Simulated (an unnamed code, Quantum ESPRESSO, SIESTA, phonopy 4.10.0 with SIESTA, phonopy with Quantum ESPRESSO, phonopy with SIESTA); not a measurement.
# Li (P6/mmm): phonons from several programs, part 2 of 2

Aim: the phonons of Li (P6/mmm) from the forces of several programs and bases.

Quantum ESPRESSO 7.5; DFT LDA, scalar-relativistic, plane waves, PseudoDojo norm-conserving pseudopotentials (first level; the others are named where they enter).

So far, highest frequency (cm⁻¹): step 5 (force constants by phonopy, Quantum ESPRESSO LDA (own cell)) 368.

This is not the structure that Li takes at ambient pressure and room temperature (bcc); it is a model or a phase of other conditions.

## (8) Force constants by phonopy, SIESTA LDA SZ (own cell) (continued)

Frequencies (cm⁻¹) at each irreducible wavevector; negative means imaginary. Frequencies by wavevector:

```tsv
q (fractions)	star	mode 1	mode 2	mode 3	mode 4	mode 5	mode 6	mode 7	mode 8	mode 9
0 0 0	1	-116.1	0	0	0	207.3	293.4	293.4	347.6	347.6
-0.5 0 0	3	-63.49	80.99	139.1	177.6	181.1	182.3	240.6	286.6	408.1
0 0 -0.5	1	124.2	124.2	211.3	211.3	298.4	324.7	324.7	353.5	355.2
-0.5 0 -0.5	3	92.95	174.1	185	212	255.3	318.4	336.2	368	390.3
```

Phonopy, no LO-TO term. The phonon branches at the labelled points (cm⁻¹):

```tsv
point	branch 1	branch 2	branch 3	branch 4	branch 5	branch 6	branch 7	branch 8	branch 9
Γ	-116	0	0	0	207	293	293	348	348
halfway	-96	54	61	131	195	233	249	344	383
M	-64	81	139	178	181	182	241	287	408
halfway	-46	74	122	167	174	176	269	306	390
K	46	46	115	158	158	174	313	313	360
halfway	-89	59	61	158	192	224	231	357	375
Γ	-116	0	0	0	207	293	293	348	348
halfway	66	66	194	242	262	262	297	336	336
A	124	124	211	211	298	325	325	354	355
halfway	109	142	192	212	301	307	331	363	372
L	93	174	185	212	255	318	336	368	390
halfway	69	178	202	208	258	316	329	363	400
H	46	187	187	245	245	295	348	348	406
halfway	98	154	191	208	302	312	319	363	381
A	124	124	211	211	298	325	325	354	355
jump to L	93	174	185	212	255	318	336	368	390
halfway	118	151	191	207	219	242	288	329	377
M	-64	81	139	178	181	182	241	287	408
jump to H	46	187	187	245	245	295	348	348	406
halfway	88	150	150	245	245	263	298	298	370
K	46	46	115	158	158	174	313	313	360
```

The thermal lines of the log leave the imaginary modes out and are not taken as results.

The top of the spectrum, reached at another wavevector, goes from 368 cm⁻¹ in the first level to 408 cm⁻¹, in a cell 22.4 % larger.

## (9) Side by side: Quantum ESPRESSO LDA PseudoDojo 66 (own cell) and SIESTA LDA SZ (own cell)

Modes are matched by rank at each shared wavevector, so modes of unlike symmetry can be paired where their order differs.

Numbers from this step:

```
root-mean-square difference             : 23.23 cm⁻¹
largest difference                      : 72.06 cm⁻¹
root-mean-square difference on the path : 24.5 cm⁻¹
largest difference on the path          : 79.5 cm⁻¹
```

The 12 of 33 modes that differ most. Frequencies side by side:

```tsv
q (reciprocal lattice)	mode	Quantum ESPRESSO LDA PseudoDojo 66 (own cell) (cm⁻¹)	SIESTA LDA SZ (own cell) (cm⁻¹)
0 0 0	5	173.1	207.3
0 0 0	8	318.3	347.6
0 0 0	9	318.3	347.6
-0.5 0 0	2	44.74	80.99
-0.5 0 0	8	267.3	286.6
-0.5 0 0	9	336	408.1
0 0 -0.5	1	152	124.2
0 0 -0.5	2	152	124.2
0 0 -0.5	3	240	211.3
0 0 -0.5	4	240	211.3
-0.5 0 -0.5	8	333.9	368
-0.5 0 -0.5	9	354.8	390.3
```

Lines: Quantum ESPRESSO LDA PseudoDojo 66 (own cell). The phonon branches at the labelled points (cm⁻¹):

```tsv
point	branch 1	branch 2	branch 3	branch 4	branch 5	branch 6	branch 7	branch 8	branch 9
Γ	-105	0	0	0	173	283	283	318	318
halfway	-92	33	103	142	160	226	244	311	332
M	-70	45	142	165	169	196	236	267	336
halfway	-61	34	141	151	171	184	252	277	326
K	-33	-33	139	140	173	173	277	277	312
halfway	-87	35	111	156	165	222	224	315	327
Γ	-105	0	0	0	173	283	283	318	318
halfway	97	97	219	234	266	266	276	331	331
A	152	152	240	240	308	342	342	347	352
halfway	122	149	199	227	307	314	336	338	353
L	83	156	182	214	244	320	321	334	355
halfway	59	162	199	202	245	312	320	321	364
H	23	179	179	231	231	293	320	320	368
halfway	110	155	192	221	303	315	325	333	359
A	152	152	240	240	308	342	342	347	352
L	83	156	182	214	244	320	321	334	355
halfway	133	142	194	206	219	232	254	292	334
M	-70	45	142	165	169	196	236	267	336
H	23	179	179	231	231	293	320	320	368
halfway	101	159	159	226	226	246	266	266	330
K	-33	-33	139	140	173	173	277	277	312
```

The same for SIESTA LDA SZ (own cell):

```tsv
point	branch 1	branch 2	branch 3	branch 4	branch 5	branch 6	branch 7	branch 8	branch 9
Γ	-116	0	0	0	207	293	293	348	348
M	-64	81	139	178	181	182	241	287	408
K	46	46	115	158	158	174	313	313	360
Γ	-116	0	0	0	207	293	293	348	348
A	124	124	211	211	298	325	325	354	355
L	93	174	185	212	255	318	336	368	390
H	46	187	187	245	245	295	348	348	406
A	124	124	211	211	298	325	325	354	355
L	93	174	185	212	255	318	336	368	390
M	-64	81	139	178	181	182	241	287	408
H	46	187	187	245	245	295	348	348	406
K	46	46	115	158	158	174	313	313	360
```

Differences on the mesh leave out the acoustic modes at Γ and count each listed wavevector once.

The largest difference on the solved modes is 72.1 cm⁻¹, 20 % of the first level's highest frequency, between 336 and 408 cm⁻¹ as paired by rank.

## (10) The ladder

Results are set side by side.

No LO-TO term in any row. Ladder, by row:

```tsv
level	volume (Å³/atom)	highest (cm⁻¹)	mean of the real modes (cm⁻¹)	deepest imaginary point, path included (cm⁻¹; 0: none)	zero-point energy (eV/cell)	supercell
Quantum ESPRESSO LDA PseudoDojo 66 (own cell)	19.03	368.3	223.5	-104.9	–	2x2x2
SIESTA LDA SZ (own cell)	23.3	408.1	231.6	-116.1	–	2x2x2
```

The highest mode spans 368.3 to 408.1 cm⁻¹ over the rows.

## (11) What came out

```
space group after relaxation                                                     : P6/mmm
highest optical zone-centre mode (no LO-TO term) (first level)                   : 318.3 cm⁻¹
lowest mode on the q mesh (acoustic ones at the zone centre apart) (first level) : -104.9 cm⁻¹
highest frequency, Quantum ESPRESSO LDA PseudoDojo 66 (own cell)                 : 368.3 cm⁻¹
highest frequency, SIESTA LDA SZ (own cell)                                      : 408.1 cm⁻¹
```

What this shows: Each in its own relaxed cell, SIESTA LDA SZ misses Quantum ESPRESSO LDA PseudoDojo 66 by 6.3 % of its highest frequency (root mean square). With Quantum ESPRESSO LDA, Li is unstable, with a mode at 105i cm⁻¹, and its spectrum reaches 368 cm⁻¹. Imaginary modes count as negative numbers here; near zero a small change of the force constants moves a frequency far, so these shares overstate differences in soft modes and another measure could rank the levels otherwise. Where modes are paired by rank, a crossing of modes can hide larger changes than these shares show. These are harmonic frequencies at zero temperature: anharmonic shifts and linewidths and thermal expansion are left out. In a metal the frequencies hang on the k mesh and the smearing, most of all near Kohn anomalies. The unnamed code's run uses PAW files made for PBE under another functional. The q mesh stands for a supercell only 5.7 Å across, so branches between the solved wavevectors are rough. The structure comes from a database and need not be the phase that is stable at ambient conditions. The electrons are smeared by 0.1 eV in the forces, which acts like an electron temperature; in a metal or semimetal, modes can move by several per cent with it and with the k mesh.

Source: calculation with phonopy 4.10.0 with SIESTA.

Measured cost of this study's runs, whether or not they are used above (LDA, Li), all on 4 threads of Arm Neoverse V1, shared host:

| program | run | atoms | k-mesh | cutoff | basis | supercell | wall time |
| --- | --- | --- | --- | --- | --- | --- | --- |
| unnamed code | SCF | 3 | 6×6×6 | 420 eV | – | – | 0.38 s |

[Host names and launcher messages were left out of these logs when they were recorded.]

[Logs are printed without paths, hosts, clocks, repeated set-up lines and the standing remarks that a program may print on its own settings, such as how far it seeks lower states.]

[Hosts, paths, dates, database ids (printed as entryN), source tags and the programs' standing remarks are cut or masked in the printed files.]
